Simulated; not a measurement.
# Monolayer Al2ZnS4: surface electronic structure

Wanted: the bands by layer, the work function or ionisation potential, and valence spectra of monolayer Al2ZnS4.

Calculated with an electronic-structure code; DFT, PBEsol, plane-wave PAW, default files, scalar-relativistic, in the first sound run; inputs show where later runs differ.

This is a report of a sequence of runs, with most program output left out.

**1. Starting point**

It takes space group R3m (No. 160, trigonal). The conventional cell has a = 3.688 Å, b = 3.688 Å, c = 36.784 Å, α = 90.00°, β = 90.00°, γ = 120.00°. Nearest to Zn lie 4 S at 2.24 to 2.62 Å. S has 4 Al at 2.24 to 2.56 Å nearest. Nearest to S lie 3 Al at 2.41 Å and 1 Zn at 2.62 Å. Nearest to S lie 3 Al at 2.32 Å. Nearest to S lie 3 Zn at 2.24 Å. Nearest to Al lie 4 S at 2.24 to 2.32 Å. Farther neighbours and most contacts between anions are not listed.

**2. The crystal that the slab is cut from**

The crystal itself, as given and without relaxation, is the reference for what the surface changes.

Contents of input.yaml:

```yaml
crystal:
  lattice:
    - [1.8440089495, 1.0646390634, 12.2613782062]
    - [-1.8440089495, 1.0646390634, 12.2613782062]
    - [0.0, -2.1292781268, 12.2613782062]
  atoms:
    - { symbol: Zn, position: [0.230824, 0.230824, 0.230824] }
    - { symbol: S, position: [0.7045, 0.7045, 0.7045] }
    - { symbol: S, position: [0.302171, 0.302171, 0.302171] }
    - { symbol: S, position: [0.12347, 0.12347, 0.12347] }
    - { symbol: S, position: [0.878482, 0.878482, 0.878482] }
    - { symbol: Al, position: [0.76531, 0.76531, 0.76531] }
    - { symbol: Al, position: [0.999242, 0.999242, 0.999242] }
kpoints:
  mp_grid: { grid: [8, 8, 8] }
scf:
  occupations: { method: fermi_dirac, width: 0.05 }
  n_extra_bands: 4
hamiltonian:
  xc: pbesol
  pseudopotentials: { kind: paw }
output:
  forces: true
  stress: true
```

Run with:

```console
$ dft run input.yaml --threads 2 --pin off --max-ram 4096MiB --backend cpu --events-out ev --progress --plain --runs-dir out
```

Wall time 8.1 s (2 threads of Intel Xeon Platinum 8488C (Sapphire Rapids), shared host); peak memory 0.54 GiB; 16 s of CPU time.

This step gave:

- free energy: -7876.0215 eV
- energy at zero smearing: -7876.0189 eV
- smearing term TS: 0.005171 eV
- Fermi energy: 6.123 eV
- symmetry operations: 6
- pressure: -2.569 GPa

Forces of up to 0.12 eV/Å remain, so this geometry is not at rest at this level. At -2.6 GPa the cell is away from the equilibrium volume of this level: left free, it would shrink.

**3. Relaxing the atoms**

System of this step: Al2ZnS4. The cell holds 7 atoms: 4 S, 1 Zn and 2 Al. Cell: a = 3.688 Å, b = 3.688 Å, c = 24.012 Å, α = 90.0°, β = 90.0°, γ = 120.0°. It derives from Al2ZnS4. How the cell was made: sheets cut from a layered crystal; 1 sheet. Regions: L1, 1 atom (1 S); L2, 1 atom (1 Zn); L3, 1 atom (1 S); mid, 1 atom (1 Al); rest, 3 atoms (2 S and 1 Al). Vacuum lies along c.

The cut or typed positions aren't at rest, and spectra shift with geometry, so the relaxation comes first. A dipole correction cancels the field between unlike faces. A dispersion term is on.

Contents of input.yaml:

```yaml
crystal:
  lattice:
    - [3.688017899, 0.0, 0.0]
    - [-1.84400895, 3.19391719, 0.0]
    - [0.0, 0.0, 24.0116715719]
  atoms:
    - { symbol: S, position: [0.666666667, 0.333333333, 0.6876519] }
    - { symbol: Zn, position: [0.333333333, 0.666666667, 0.658532005] }
    - { symbol: S, position: [0.333333333, 0.666666667, 0.549233589] }
    - { symbol: Al, position: [0.666666667, 0.333333333, 0.502656362] }
    - { symbol: S, position: [0.0, 0.0, 0.443537246] }
    - { symbol: Al, position: [0.0, 0.0, 0.350380748] }
    - { symbol: S, position: [0.666666667, 0.333333333, 0.3123481] }
kpoints:
  mp_grid: { grid: [12, 12, 1] }
scf:
  occupations: { method: fermi_dirac, width: 0.05 }
  n_extra_bands: 8
hamiltonian:
  xc: pbesol
  pseudopotentials: { kind: paw }
  dispersion: d3bj
output:
  forces: true
  write_potential: true
  volumetric_format: []
efield:
  axis: 3
  dipole_correction: true
relax:
  f_tol: 0.03
  max_steps: 45
```

Run time: 23 s. Hardware: 2 threads; peak memory 0.6 GiB; 45 s of CPU time.

Step by step:

| step | energy less that of the first step (eV) | largest force component (eV/Å) |
| --- | --- | --- |
| 1 | 0.0000 | 0.4964 |
| 2 | -0.0334 | 0.2791 |
| 3 | -0.0390 | 0.0654 |
| 4 | -0.0396 | 0.0402 |
| 5 | -0.0399 | 0.0161 |

Forces are held to the 6 operations that the run works with; a distortion that breaks them can't arise in this run.

The atoms that moved most (Å):

| atom | dx | dy | dz | length |
| --- | --- | --- | --- | --- |
| S1 | 0.000 | 0.000 | -0.154 | 0.154 |
| Al6 | 0.000 | 0.000 | 0.088 | 0.088 |
| S7 | 0.000 | 0.000 | 0.080 | 0.080 |
| Zn2 | 0.000 | 0.000 | -0.066 | 0.066 |
| S5 | 0.000 | 0.000 | 0.044 | 0.044 |
| Al4 | 0.000 | 0.000 | 0.024 | 0.024 |
| S3 | 0.000 | 0.000 | -0.015 | 0.015 |

Numbers from this step:

- free energy: -7877.2085 eV
- energy at zero smearing: -7877.2051 eV
- smearing term TS: 0.006683 eV
- Fermi energy: 0.6252 eV
- work function, upper face: 6.737 eV
- work function, lower face: 3.436 eV

The relaxation ends 5.7 meV an atom lower, with a largest force component of 0.016 eV/Å.

**4. Bands by layer**

The main run: bands along the zone's path, the projected DOS and the planar potential.

Contents of input.yaml:

```yaml
crystal:
  lattice:
    - [3.6880178989, 3.0e-10, 0.0]
    - [-1.8440089497, 3.1939171899, 0.0]
    - [0.0, 0.0, 24.0116715719]
  atoms:
    - { symbol: S, position: [0.6666666667, 0.3333333333, 0.6812285852] }
    - { symbol: Zn, position: [0.3333333333, 0.6666666667, 0.655780918] }
    - { symbol: S, position: [0.3333333333, 0.6666666667, 0.5486118112] }
    - { symbol: Al, position: [0.6666666667, 0.3333333333, 0.50364917] }
    - { symbol: S, position: [0.0, 0.0, 0.4453749419] }
    - { symbol: Al, position: [0.0, 0.0, 0.3540304939] }
    - { symbol: S, position: [0.6666666667, 0.3333333333, 0.3156640299] }
kpoints:
  mp_grid: { grid: [12, 12, 1] }
scf:
  occupations: { method: fermi_dirac, width: 0.05 }
  n_extra_bands: 8
hamiltonian:
  xc: pbesol
  pseudopotentials: { kind: paw }
output:
  forces: true
  write_potential: true
  volumetric_format: []
  efg: { contact_densities: true }
  dos:
    projected: true
    de: 0.05
    e_range: [-30, 12]
    method: { smearing: { sigma: 0.15, scheme: gaussian } }
  eigenstates:
    kpoints:
      - [0.33333333, 0.33333333, 0.0]
      - [0.31666667, 0.31666667, 0.0]
      - [0.3, 0.3, 0.0]
      - [0.28333333, 0.28333333, 0.0]
      - [0.26666667, 0.26666667, 0.0]
      - [0.25, 0.25, 0.0]
      # [... 40 more points ...]
      - [0.36666667, 0.26666667, 0.0]
      - [0.35, 0.3, 0.0]
    e_range: [-8.0, 4.0]
    unfold:
      supercell_matrix: [[1, 0, 0], [0, 1, 0], [0, 0, 1]]
      layers:
        axis: 3
        edges: [0.145762, 0.396117, 0.458115, 0.541885, 0.603883, 0.854238]
efield:
  axis: 3
  dipole_correction: true
```

Elapsed: 22 s, on 2 threads; peak memory 0.7 GiB; 43 s of CPU time.

This step gave:

- free energy: -7875.7593 eV
- energy at zero smearing: -7875.7560 eV
- Fermi energy: 0.6303 eV
- zero of energy: Fermi level
- share of occupied states in no projected shell: 0.0108 of the occupied states in the window
- DOS at the Fermi level: 0.9832 states/eV/cell

A(k,E), total over k along the path and E. Zero: Fermi level.

Ten even steps from '_' (0.1 eV⁻¹) to '@' (8.7 eV⁻¹), each cell a mean:
```
::::....::--::::..::--::..::--::........____________..--::::
::::::::......::::::::::::::::..............______::::....::
....................__________________..............__......
__________________....______........______........__....____
____________________..------..______....__________..________
__________________..::--::::::....______..........__________
............__........______......::..__......::............
__________..::::::--..........::::::::----::......__________
__________....__..______________..__________......__________
________..____..__________________..______________....______
....::::......____....::::::::....::--....__________..::....
::::::......::::----::--==--::..______::----------::....::::
______..::::----::::----::--====--::..____________......____
::::::::::::..__..::::......::..::--==--::____________..::::
------::::....::::::..::--::..::..__..--====----------------
....::::::....::::::::::....::::----::....--------::::::....
----::::::::--::::--::::::::::--::..::----------------::----
====------========--::::::::::::====------======++++========
%%%%%%@@@@%%####++++==========++++**********++++++**##%%%%%%
::::----::--==----------------------====----------::::--::::
::::......____________________________......__________..::::
......______..........................____..................
```
Columns: k along the path (Å⁻¹) from 0 to 2.69; rows upwards: E (eV) from -7.7 to 2.55.

A(k,E), top over k along the path and E. Zero: Fermi level.

Values in eV⁻¹, 12 rows by 16 columns, each cell a mean:
```
0.05 0.04 0.03 0.03 0.03 0.07 0.08 0.08 0.04 0.03 0.02 0.02 0.02 0.02 0.04 0.05
0.04 0.03 0.03 0.03 0.03 0.05 0.11 0.08 0.04 0.03 0.04 0.04 0.05 0.04 0.03 0.04
0.05 0.04 0.04 0.04 0.11 0.79 1.86 1.35 0.34 0.08 0.05 0.05 0.05 0.06 0.05 0.05
0.94 0.91 0.84 0.86 1.24 1.34 0.38 0.90 1.36 1.33 1.12 0.90 0.91 0.91 0.93 0.94
0.11 0.14 0.48 1.11 1.37 0.79 0.67 0.68 1.22 0.79 0.87 1.12 1.11 0.79 0.15 0.11
0.33 0.82 1.00 0.81 0.28 0.07 0.06 0.06 0.10 0.75 0.31 0.12 0.12 0.44 0.83 0.34
0.96 0.59 0.39 0.33 0.29 0.21 0.12 0.16 0.23 0.26 0.48 0.40 0.33 0.33 0.51 0.94
0.34 0.54 0.68 0.34 0.17 0.22 0.28 0.25 0.20 0.29 0.63 0.39 0.21 0.28 0.33 0.33
0.89 0.63 0.30 0.26 0.21 0.22 0.22 0.22 0.21 0.21 0.27 0.75 0.89 0.81 0.78 0.90
3.00 2.71 2.44 2.34 2.37 2.42 2.44 2.43 2.40 2.35 2.45 2.73 2.99 2.99 2.95 3.01
2.39 2.61 2.79 2.85 2.86 2.79 2.77 2.77 2.82 2.88 2.75 2.52 2.37 2.40 2.46 2.38
0.12 0.13 0.15 0.16 0.19 0.20 0.21 0.21 0.20 0.18 0.16 0.15 0.14 0.14 0.13 0.12
```
Columns: k along the path (Å⁻¹) from 0 to 2.69; rows upwards: E (eV) from -7.7 to 2.55.

A(k,E), middle over k along the path and E. Zero: Fermi level.

Ten even steps from '_' (0.01 eV⁻¹) to '@' (1.36 eV⁻¹), each cell a mean:
```
::::....::--------==**++--++**==::::::..____________::----::
------::::......::--++######++==--==::..::::..__..----..::--
......::::::::::..____..::..________..--::::::----::__......
________________________________....____..::::::::__....____
____________________________________....__________....______
________________________________________..........__________
____________________________________________....____________
________________....................________________________
____________________________________________________________
____________________________________________________________
::::::........__..--==**##**====------::........____....::::
..........::==++##****##@@%%**--......--==++******==::::....
____..::--==++++====%%%%++%%@@@@##==::____________::--..____
------::----::..::****::::::====**%%%%==::..________..::----
--------::..::--**==__________----..--**####****++==--------
....::::::::--==--______________::--::....--++++**--::......
::::::::----==::::..............::....::::......::====::::::
----::....::--::..______________..::::..__________..::------
========++++--..__________________::--::..________..::======
::::----::--::______________________::==--------------::::::
....::====..__________________________..==--................
**++==..__..::----------------------::____--++++++++++++****
```
Columns: k along the path (Å⁻¹) from 0 to 2.69; rows upwards: E (eV) from -7.7 to 2.55.

A(k,E), bottom over k along the path and E. Zero: Fermi level.

Ten even steps from '_' (0.01 eV⁻¹) to '@' (2.82 eV⁻¹), each cell a mean:
```
==--::--++##++--::--==--::--==----::--::____________..++++==
--::------::--**==::..........::::::....--::..__..--==::..::
::--------::----==::__________....__..::::::::------..::--::
__________________----______::====--..__..::::::::__::..____
____________________::======--____..----..________::..______
________________________..____________..----::::--..________
____________________________________________....____________
____________________________________________________________
____________________________________________________________
____________________________________________________________
____________________________________________________________
____________________________________________________________
______....____________________......________________________
......______________..........____........____________......
::::::........::..::--##@@%%==::..____..::::--------::::::::
__..::----::::::++++##++--++##++****==::..::------::::::..__
::....__....====--##++------==##--::==**##**++++--........::
________..==----++::__________..==::............--==..______
......--++--::--::______________..--::..__________..--::....
..::==--..::::..__________________..::::....______..::--::..
++==......____________________________....____________..==++
__________..::::::..............::::::..____________________
```
Columns: k along the path (Å⁻¹) from 0 to 2.69; rows upwards: E (eV) from -7.7 to 2.55.

Peaks of A(k,E) at the labelled points: for each region the eleven nearest the zero at most, each over 6 % of that point's highest, and the highest may be left out; weight and spread sum the levels within three half widths or 0.3 eV, so near peaks share levels. Peaks of the spectral function, the first 40 of 107 rows:

| point | weight on | E (eV) | A (1/eV) | weight near the peak | rms spread of levels (eV) |
| --- | --- | --- | --- | --- | --- |
| K | total | -5.66 | 4.73 | 3 | 0.207 |
| K | total | -5.42 | 4.359 | 2 | 0.117 |
| K | total | -5.04 | 3.791 | 1 | 0 |
| K | total | -4.48 | 3.671 | 1 | 0 |
| K | total | -3.98 | 5.138 | 2 | 0.055 |
| K | total | -2.92 | 3.433 | 1 | 0 |
| K | total | -2.48 | 3.391 | 1 | 0 |
| K | total | -0.54 | 3.199 | 1 | 0 |
| K | total | 1.64 | 3.42 | 1 | 0 |
| K | total | 2.06 | 3.599 | 1 | 0 |
| K | total | 2.4 | 3.506 | 1 | 0 |
| K | top | -6.14 | 6.667 | 3.761 | 0.122 |
| K | top | -5.98 | 6.679 | 3.529 | 0.104 |
| K | top | -5.66 | 2.342 | 2.268 | 0.234 |
| K | top | -5.42 | 3.533 | 1.277 | 0.102 |
| K | top | -4.48 | 2.303 | 0.684 | 0 |
| K | top | -3.92 | 0.577 | 0.142 | 0.031 |
| K | top | -2.92 | 2.814 | 0.866 | 0 |
| K | top | -2.5 | 0.997 | 0.263 | 0 |
| K | top | -0.54 | 3.028 | 0.956 | 0 |
| K | middle | -7.44 | 1.856 | 0.578 | 0 |
| K | middle | -6.32 | 1.198 | 0.497 | 0.084 |
| K | middle | -5.64 | 0.889 | 0.27 | 0.054 |
| K | middle | -5.04 | 0.582 | 0.165 | 0 |
| K | middle | -4.48 | 0.361 | 0.088 | 0 |
| K | middle | -3.92 | 1.2 | 0.446 | 0.052 |
| K | middle | -2.92 | 0.252 | 0.061 | 0 |
| K | middle | -2.48 | 0.802 | 0.247 | 0 |
| K | middle | 1.64 | 0.486 | 0.133 | 0 |
| K | middle | 2.06 | 1.106 | 0.333 | 0 |
| K | middle | 2.4 | 0.456 | 0.113 | 0 |
| K | bottom | -7.02 | 2.966 | 0.924 | 0 |
| K | bottom | -6.34 | 0.657 | 0.236 | 0.082 |
| K | bottom | -5.64 | 0.262 | 0.07 | 0.104 |
| K | bottom | -5.04 | 1.293 | 0.394 | 0 |
| K | bottom | -4.02 | 2.022 | 0.691 | 0.041 |
| K | bottom | 1.64 | 2.285 | 0.695 | 0 |
| K | bottom | 2.08 | 0.92 | 0.196 | 0 |
| K | bottom | 2.4 | 2.349 | 0.711 | 0 |
| Γ | total | -5.14 | 3.525 | 1 | 0 |

(Continued in part 2 of 3.)

[Logs are printed without paths, hosts, clocks, repeated set-up lines and the standing remarks that a program may print on its own settings, such as how far it seeks lower states.]

[Hosts, paths, dates, database ids (printed as entryN), source tags and the programs' standing remarks are cut or masked in the printed files.]

[Maps of the electrostatic potential energy from the program leave out the sawtooth potential of an applied field or a dipole correction, so their vacuum need not be flat; work functions include it.]
